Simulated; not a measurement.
# Collinear magnetic orders of CrSiTe3, part 2 of 2

Does CrSiTe3 prefer parallel or opposed moments?

Plane-wave spin-polarised DFT; first run at PBEsol with U = 3.5 eV on Cr d; each input names its own settings.

So far, largest site moment (μB): step 3 (run 2 (antiferro +−)) 3.53; step 4 (start 3: antiferro q=(0,0,1/2) +−−+) 3.54.

In doubt: couplings from runs with rigid moments are approximate, which bears on exchange couplings and what follows from them.

## 5. Run 4 (antiferro q=(0,0,1/2) +−+−)

Level of this step: PBEsol with U = 3.5 eV on Cr d; plane-wave spin-polarised DFT, collinear, default PAW files, self-consistent single point.

A self-consistent run from these starting moments shows which magnetic state they lead to.

To compare like with like, the orbital state of the lowest run so far is carried over.

The cell is doubled to 20 atoms to hold this order.

File input.yaml:

```yaml
crystal:
  lattice:
    - [3.4152614328, 1.9718021076, 7.2576780084]
    - [-3.4152614328, 1.9718021076, 7.2576780084]
    - [0.0, -7.8872084304, 14.5153560168]
  atoms:
    - { symbol: Cr, position: [0.6661873, 0.6661873, 0.33309365], spin: 3.0 }
    - { symbol: Cr, position: [0.6661873, 0.6661873, 0.83309365], spin: -3.0 }
    - { symbol: Cr, position: [0.3338127, 0.3338127, 0.16690635], spin: 3.0 }
    - { symbol: Cr, position: [0.3338127, 0.3338127, 0.66690635], spin: -3.0 }
    - { symbol: Si, position: [0.05220242, 0.05220242, 0.02610121] }
    - { symbol: Si, position: [0.05220242, 0.05220242, 0.52610121] }
    - { symbol: Si, position: [0.94779758, 0.94779758, 0.47389879] }
    - { symbol: Si, position: [0.94779758, 0.94779758, 0.97389879] }
    - { symbol: Te, position: [0.72118351, 0.07765044, 0.219873895] }
    - { symbol: Te, position: [0.72118351, 0.07765044, 0.719873895] }
    - { symbol: Te, position: [0.43974779, 0.72118351, 0.03882522] }
    - { symbol: Te, position: [0.43974779, 0.72118351, 0.53882522] }
    - { symbol: Te, position: [0.07765044, 0.43974779, 0.360591755] }
    - { symbol: Te, position: [0.07765044, 0.43974779, 0.860591755] }
    - { symbol: Te, position: [0.92234956, 0.56025221, 0.139408245] }
    - { symbol: Te, position: [0.92234956, 0.56025221, 0.639408245] }
    - { symbol: Te, position: [0.56025221, 0.27881649, 0.46117478] }
    - { symbol: Te, position: [0.56025221, 0.27881649, 0.96117478] }
    - { symbol: Te, position: [0.27881649, 0.92234956, 0.280126105] }
    - { symbol: Te, position: [0.27881649, 0.92234956, 0.780126105] }
magnetization:
  spin_polarized: true
kpoints:
  mp_grid: { grid: [6, 6, 3] }
hamiltonian:
  xc: pbesol
  hubbard:
    occupation_matrices:
      a0_more:
        matrix:
          - [0.9917, -0.0025, 0.0, 0.001, -0.0001]
          - [-0.0025, 0.7818, 0.0003, 0.132, -0.0011]
          - [0.0, 0.0003, 0.7806, -0.0016, -0.1355]
          - [0.001, 0.132, -0.0016, 0.9027, -0.0002]
          - [-0.0001, -0.0011, -0.1355, -0.0002, 0.8996]
      a0_less:
        matrix:
          - [0.0419, -0.0009, -0.0001, 0.0015, 0.0]
          - [-0.0009, 0.1468, -0.0001, -0.0733, 0.0008]
          - [-0.0001, -0.0001, 0.1501, 0.0007, 0.0742]
          - [0.0015, -0.0733, 0.0007, 0.0763, -0.0001]
          - [0.0, 0.0008, 0.0742, -0.0001, 0.0752]
      a1_more:
        matrix:
          - [0.9917, -0.0025, 0.0, 0.001, -0.0001]
          - [-0.0025, 0.7818, 0.0003, 0.132, -0.0011]
          - [0.0, 0.0003, 0.7806, -0.0016, -0.1355]
          - [0.001, 0.132, -0.0016, 0.9027, -0.0002]
          - [-0.0001, -0.0011, -0.1355, -0.0002, 0.8996]
      a1_less:
        matrix:
          - [0.0419, -0.0009, -0.0001, 0.0015, 0.0]
          - [-0.0009, 0.1468, -0.0001, -0.0733, 0.0008]
          - [-0.0001, -0.0001, 0.1501, 0.0007, 0.0742]
          - [0.0015, -0.0733, 0.0007, 0.0763, -0.0001]
          - [0.0, 0.0008, 0.0742, -0.0001, 0.0752]
    sites:
      - { site: 0, l: d, u_eff: 3.5, starting_ns: [{ spin: up, occupation_matrix: a0_more }, { spin: down, occupation_matrix: a0_less }] }
      - { site: 1, l: d, u_eff: 3.5, starting_ns: [{ spin: up, occupation_matrix: a0_less }, { spin: down, occupation_matrix: a0_more }] }
      - { site: 2, l: d, u_eff: 3.5, starting_ns: [{ spin: up, occupation_matrix: a1_more }, { spin: down, occupation_matrix: a1_less }] }
      - { site: 3, l: d, u_eff: 3.5, starting_ns: [{ spin: up, occupation_matrix: a1_less }, { spin: down, occupation_matrix: a1_more }] }
    projectors: ortho-atomic
scf:
  occupations: { method: fermi_dirac, width: 0.05 }
  lower_state_search: "off"
checkpoint:
  write: ground.run
  compress: false
  write_wavefunctions: false
  write_every: 100000
```

Started as:

```bash
$ dft run input.yaml --threads 4 --pin off --max-ram 15360MiB --backend cpu --events-out ev --progress --plain --runs-dir out
```

Numbers of over 12 decimals in the logs are rounded to 6 here.

The program printed:

```text
[...]
Crystal: 20 atoms, lattice volume = 586.498 Å³
Basis set: ecut = 420 eV, 11453 PW (Γ)
Bands: 166, of which v1, the nominal top of the filled ones, is band 132 counted from 1 (131 counted from 0)
Symmetry: 2 space group operations
[...]
k-points: 56 of 108
[...]
Starting moments: Σ|m| = 12 μB on 4 of 20 sites
[...]
Free energy (F): -98695.999048 eV
[...]
Internal energy: -98695.998543 eV  (E = F + TS)
E sigma→0 (E₀):  -98695.998796 eV
Entropy (-TS):   -0.000505 eV (-0.025 meV/atom)
Fermi energy:    7.834747 eV
[...]
--- Specified on-site occupations, and those of the state reported ---
  electrons in the specified blocks: 19.3868 specified, 19.3790 found
[...]
Occupation matrices written to <dir>
[key lines of the parts left out:]
SCF converged after 13 iterations
Magnetization: 0.0000 μB (132.0000 up, 132.0000 down)
```

Run time: 3.1 min. Hardware: 4 threads of Arm Neoverse V2, shared host; peak memory 8.3 GiB; 12 min of CPU time.

The run ends antiferromagnetic, with moments up to 3.56 μB.

## 6. Order 5, typed as antiferro q=(0,0,1/2) +−−+

A self-consistent run from these starting moments shows which magnetic state they lead to.

The same order again, its shells started from the orbital state of the lowest run.

File input.yaml:

```yaml
crystal:
  lattice:
    - [3.4152614328, 1.9718021076, 7.2576780084]
    - [-3.4152614328, 1.9718021076, 7.2576780084]
    - [0.0, -7.8872084304, 14.5153560168]
  atoms:
    - { symbol: Cr, position: [0.6661873, 0.6661873, 0.33309365], spin: 3.0 }
    - { symbol: Cr, position: [0.6661873, 0.6661873, 0.83309365], spin: -3.0 }
    - { symbol: Cr, position: [0.3338127, 0.3338127, 0.16690635], spin: -3.0 }
    - { symbol: Cr, position: [0.3338127, 0.3338127, 0.66690635], spin: 3.0 }
    - { symbol: Si, position: [0.05220242, 0.05220242, 0.02610121] }
    - { symbol: Si, position: [0.05220242, 0.05220242, 0.52610121] }
    - { symbol: Si, position: [0.94779758, 0.94779758, 0.47389879] }
    - { symbol: Si, position: [0.94779758, 0.94779758, 0.97389879] }
    - { symbol: Te, position: [0.72118351, 0.07765044, 0.219873895] }
    - { symbol: Te, position: [0.72118351, 0.07765044, 0.719873895] }
    - { symbol: Te, position: [0.43974779, 0.72118351, 0.03882522] }
    - { symbol: Te, position: [0.43974779, 0.72118351, 0.53882522] }
    - { symbol: Te, position: [0.07765044, 0.43974779, 0.360591755] }
    - { symbol: Te, position: [0.07765044, 0.43974779, 0.860591755] }
    - { symbol: Te, position: [0.92234956, 0.56025221, 0.139408245] }
    - { symbol: Te, position: [0.92234956, 0.56025221, 0.639408245] }
    - { symbol: Te, position: [0.56025221, 0.27881649, 0.46117478] }
    - { symbol: Te, position: [0.56025221, 0.27881649, 0.96117478] }
    - { symbol: Te, position: [0.27881649, 0.92234956, 0.280126105] }
    - { symbol: Te, position: [0.27881649, 0.92234956, 0.780126105] }
magnetization:
  spin_polarized: true
kpoints:
  mp_grid: { grid: [6, 6, 3] }
hamiltonian:
  xc: pbesol
  hubbard:
    occupation_matrices:
      a0_more:
        matrix:
          - [0.9916, 0.0017, -0.0002, -0.0006, -0.0001]
          - [0.0017, 0.7852, -0.0009, 0.1319, -0.0018]
          - [-0.0002, -0.0009, 0.7848, -0.0009, -0.1291]
          - [-0.0006, 0.1319, -0.0009, 0.9017, 0.0003]
          - [-0.0001, -0.0018, -0.1291, 0.0003, 0.9052]
      a0_less:
        matrix:
          - [0.0415, 0.0005, 0.0, -0.0013, 0.0]
          - [0.0005, 0.1439, -0.0001, -0.0707, 0.0006]
          - [0.0, -0.0001, 0.142, 0.0006, 0.0712]
          - [-0.0013, -0.0707, 0.0006, 0.0738, -0.0001]
          - [0.0, 0.0006, 0.0712, -0.0001, 0.0751]
      a1_more:
        matrix:
          - [0.9916, 0.0017, -0.0002, -0.0006, -0.0001]
          - [0.0017, 0.7852, -0.0009, 0.1319, -0.0018]
          - [-0.0002, -0.0009, 0.7848, -0.0009, -0.1291]
          - [-0.0006, 0.1319, -0.0009, 0.9017, 0.0003]
          - [-0.0001, -0.0018, -0.1291, 0.0003, 0.9052]
      a1_less:
        matrix:
          - [0.0415, 0.0005, 0.0, -0.0013, 0.0]
          - [0.0005, 0.1439, -0.0001, -0.0707, 0.0006]
          - [0.0, -0.0001, 0.142, 0.0006, 0.0712]
          - [-0.0013, -0.0707, 0.0006, 0.0738, -0.0001]
          - [0.0, 0.0006, 0.0712, -0.0001, 0.0751]
    sites:
      - { site: 0, l: d, u_eff: 3.5, starting_ns: [{ spin: up, occupation_matrix: a0_more }, { spin: down, occupation_matrix: a0_less }] }
      - { site: 1, l: d, u_eff: 3.5, starting_ns: [{ spin: up, occupation_matrix: a0_less }, { spin: down, occupation_matrix: a0_more }] }
      - { site: 2, l: d, u_eff: 3.5, starting_ns: [{ spin: up, occupation_matrix: a1_less }, { spin: down, occupation_matrix: a1_more }] }
      - { site: 3, l: d, u_eff: 3.5, starting_ns: [{ spin: up, occupation_matrix: a1_more }, { spin: down, occupation_matrix: a1_less }] }
    projectors: ortho-atomic
scf:
  occupations: { method: fermi_dirac, width: 0.05 }
  lower_state_search: "off"
checkpoint:
  write: ground.run
  compress: false
  write_wavefunctions: false
  write_every: 100000
```

The program printed:

```text
[...]
Crystal: 20 atoms, lattice volume = 586.498 Å³
Basis set: ecut = 420 eV, 11453 PW (Γ)
Bands: 166, of which v1, the nominal top of the filled ones, is band 132 counted from 1 (131 counted from 0)
Symmetry: 2 space group operations
[...]
k-points: 56 of 108
[...]
Starting moments: Σ|m| = 12 μB on 4 of 20 sites
[...]
Free energy (F): -98695.890791 eV
[...]
Internal energy: -98695.887834 eV  (E = F + TS)
E sigma→0 (E₀):  -98695.889313 eV
Entropy (-TS):   -0.002956 eV (-0.148 meV/atom)
Fermi energy:    7.720231 eV
[...]
--- Specified on-site occupations, and those of the state reported ---
  electrons in the specified blocks: 19.3792 specified, 19.3869 found
[...]
Occupation matrices written to <dir>
[key lines of the parts left out:]
SCF converged after 14 iterations
Magnetization: 0.0000 μB (132.0000 up, 132.0000 down)
```

Wall time 2.9 min (4 threads); peak memory 8 GiB.

The run ends antiferromagnetic, with moments up to 3.54 μB.

It ends on the same state as the earlier run of this order.

## 7. Order 6, typed as antiferro +−

An open shell under U can end in several orbital states, so this order is run again from the occupation matrices of the lowest run so far.

File input.yaml:

```yaml
crystal:
  lattice:
    - [3.4152614328, 1.9718021076, 7.2576780084]
    - [-3.4152614328, 1.9718021076, 7.2576780084]
    - [0.0, -3.9436042152, 7.2576780084]
  atoms:
    - { symbol: Cr, position: [0.6661873, 0.6661873, 0.6661873], spin: 3.0 }
    - { symbol: Cr, position: [0.3338127, 0.3338127, 0.3338127], spin: -3.0 }
    - { symbol: Si, position: [0.05220242, 0.05220242, 0.05220242] }
    - { symbol: Si, position: [0.94779758, 0.94779758, 0.94779758] }
    - { symbol: Te, position: [0.72118351, 0.07765044, 0.43974779] }
    - { symbol: Te, position: [0.43974779, 0.72118351, 0.07765044] }
    - { symbol: Te, position: [0.07765044, 0.43974779, 0.72118351] }
    - { symbol: Te, position: [0.92234956, 0.56025221, 0.27881649] }
    - { symbol: Te, position: [0.56025221, 0.27881649, 0.92234956] }
    - { symbol: Te, position: [0.27881649, 0.92234956, 0.56025221] }
magnetization:
  spin_polarized: true
kpoints:
  mp_grid: { grid: [6, 6, 6] }
hamiltonian:
  xc: pbesol
  hubbard:
    occupation_matrices:
      a0_more:
        matrix:
          - [0.9916, 0.0017, -0.0002, -0.0006, -0.0001]
          - [0.0017, 0.7852, -0.0009, 0.1319, -0.0018]
          - [-0.0002, -0.0009, 0.7848, -0.0009, -0.1291]
          - [-0.0006, 0.1319, -0.0009, 0.9017, 0.0003]
          - [-0.0001, -0.0018, -0.1291, 0.0003, 0.9052]
      a0_less:
        matrix:
          - [0.0415, 0.0005, 0.0, -0.0013, 0.0]
          - [0.0005, 0.1439, -0.0001, -0.0707, 0.0006]
          - [0.0, -0.0001, 0.142, 0.0006, 0.0712]
          - [-0.0013, -0.0707, 0.0006, 0.0738, -0.0001]
          - [0.0, 0.0006, 0.0712, -0.0001, 0.0751]
      a1_more:
        matrix:
          - [0.9916, 0.0017, -0.0002, -0.0006, -0.0001]
          - [0.0017, 0.7852, -0.0009, 0.1319, -0.0018]
          - [-0.0002, -0.0009, 0.7848, -0.0009, -0.1291]
          - [-0.0006, 0.1319, -0.0009, 0.9017, 0.0003]
          - [-0.0001, -0.0018, -0.1291, 0.0003, 0.9052]
      a1_less:
        matrix:
          - [0.0415, 0.0005, 0.0, -0.0013, 0.0]
          - [0.0005, 0.1439, -0.0001, -0.0707, 0.0006]
          - [0.0, -0.0001, 0.142, 0.0006, 0.0712]
          - [-0.0013, -0.0707, 0.0006, 0.0738, -0.0001]
          - [0.0, 0.0006, 0.0712, -0.0001, 0.0751]
    sites:
      - { site: 0, l: d, u_eff: 3.5, starting_ns: [{ spin: up, occupation_matrix: a0_more }, { spin: down, occupation_matrix: a0_less }] }
      - { site: 1, l: d, u_eff: 3.5, starting_ns: [{ spin: up, occupation_matrix: a1_less }, { spin: down, occupation_matrix: a1_more }] }
    projectors: ortho-atomic
scf:
  occupations: { method: fermi_dirac, width: 0.05 }
  lower_state_search: "off"
checkpoint:
  write: ground.run
  compress: false
  write_wavefunctions: false
  write_every: 100000
```

The program printed:

```text
[...]
Free energy (F): -49347.921492 eV
[...]
Internal energy: -49347.921005 eV  (E = F + TS)
E sigma→0 (E₀):  -49347.921249 eV
Entropy (-TS):   -0.000487 eV (-0.049 meV/atom)
Fermi energy:    7.795582 eV
[...]
--- Specified on-site occupations, and those of the state reported ---
  electrons in the specified blocks: 9.6896 specified, 9.6886 found
[...]
Occupation matrices written to <dir>
[key lines of the parts left out:]
SCF converged after 14 iterations
Magnetization: 0.0000 μB (66.0000 up, 66.0000 down)
```

Elapsed: 3.6 min, on 4 threads; peak memory 4.1 GiB; 14 min of CPU time.

The run ends antiferromagnetic, with moments up to 3.53 μB.

It ends on the same state as the earlier run of this order.

## 8. Energies of the orders

Lowest of the starts tried; no proof of the ground state. Ranking, by row:

```
               typed order        final state  order kept  energy over the lowest (meV an atom)  energy (meV a magnetic atom)  largest moment (μB)  net moment (μB a cell)  atoms
antiferro q=(0,0,1/2) +-+-  antiferromagnetic         yes                                     0                             0                3.564                       0     20
antiferro q=(0,0,1/2) +--+  antiferromagnetic         yes                                 5.413                         27.06                3.537                       0     20
              antiferro +-  antiferromagnetic         yes                                 7.803                         39.02                 3.53                       0     10
```

## 9. Against a Heisenberg model

Couplings from a run on the lowest state (rigid moments), the nearest shells, then any above a tenth of the largest J:

```
 pair  distance (Å)  mean J (meV)  range within the shell (meV)
Cr–Cr          3.94          5.82                         0.075
Cr–Cr          6.83        -0.201                         0.011
Cr–Cr          7.24       -0.0113                             0
Cr–Cr          7.89         -1.08                          0.10
Cr–Cr          8.26       -0.0629                         0.021
Cr–Cr          8.28        -0.279                             0
Cr–Cr          9.95        -0.297                          0.56
Cr–Cr         10.43        -0.127                         0.079
```

With E = −Σ J e·e over ordered pairs, summed pair by pair out to 10.73 Å, the orders cost (meV a magnetic atom):

```
               typed order  self-consistent  from the couplings
antiferro q=(0,0,1/2) +-+-              0.0                 0.0
antiferro q=(0,0,1/2) +--+             27.1                19.3
              antiferro +-             39.0                22.4
```

## 10. What came out

| Quantity | Value |
| --- | --- |
| lowest of the finished runs | antiferromagnetic (typed antiferro q=(0,0,1/2) +−+−) |
| largest site moment in that state | 3.56 μB |
| net moment a cell in that state | 0 μB |
| next state | antiferromagnetic, 27.1 meV a magnetic atom higher |

Of the runs that finished, the antiferromagnetic state from the start «antiferro q=(0,0,1/2) +−+−» lies lowest, with moments up to 3.56 μB, 27 meV a magnetic atom below the next, another antiferromagnetic state. The ranking misses a lower state: the start «ferro ++» had converged 1.5 meV an atom below the lowest ranked state before its run was cut in a later stage. When it was cut no result file was written. The moments on Cr change by no more than 1 % between the orders, so they keep their size. A coupling run on the lowest state with moments reads a negative rotation (-14 meV a cell at q = (-0.50, -0.50, 0.33) of its cell, a point of a coarse mesh), so another order, collinear or not, may lie lower; for orders in the ranking the self-consistent energies outweigh this reading. The couplings rank the orders as the self-consistent runs do; the largest miss is 16.6 meV, on an order at 39.0 meV. Not in the ranking, since the run did not finish: «ferro ++». When it was cut, «ferro ++» had a Harris–Foulkes energy 1.5 meV an atom below the lowest ranked state, so the ranking may miss the ground state.

Caveats: Only 3 distinct collinear end states were compared; further patterns, canted and longer-period orders are not in the ranking. This is not the lowest state: the start «ferro ++» had converged 1.5 meV an atom lower before its run was cut in a later stage, so the results are those of an excited state. The cell is a computed entry of a database, at its computed volume; whether it is the phase that this substance takes at low temperature was not checked, so the results belong to this structure alone. The program's own search for lower states was off in the run that this rests on.

[Logs and program files are shortened in this print: banners, set-up blocks, solver, clock and traceback lines can be left out without a mark of their own.]

[Logs are printed without paths, hosts, clocks, repeated set-up lines and the standing remarks that a program may print on its own settings, such as how far it seeks lower states.]

[Hosts, paths, dates, database ids (printed as entryN), source tags and the programs' standing remarks are cut or masked in the printed files.]

[Where a cell is said to come from a database of computed structures, the database is the Materials Project.]
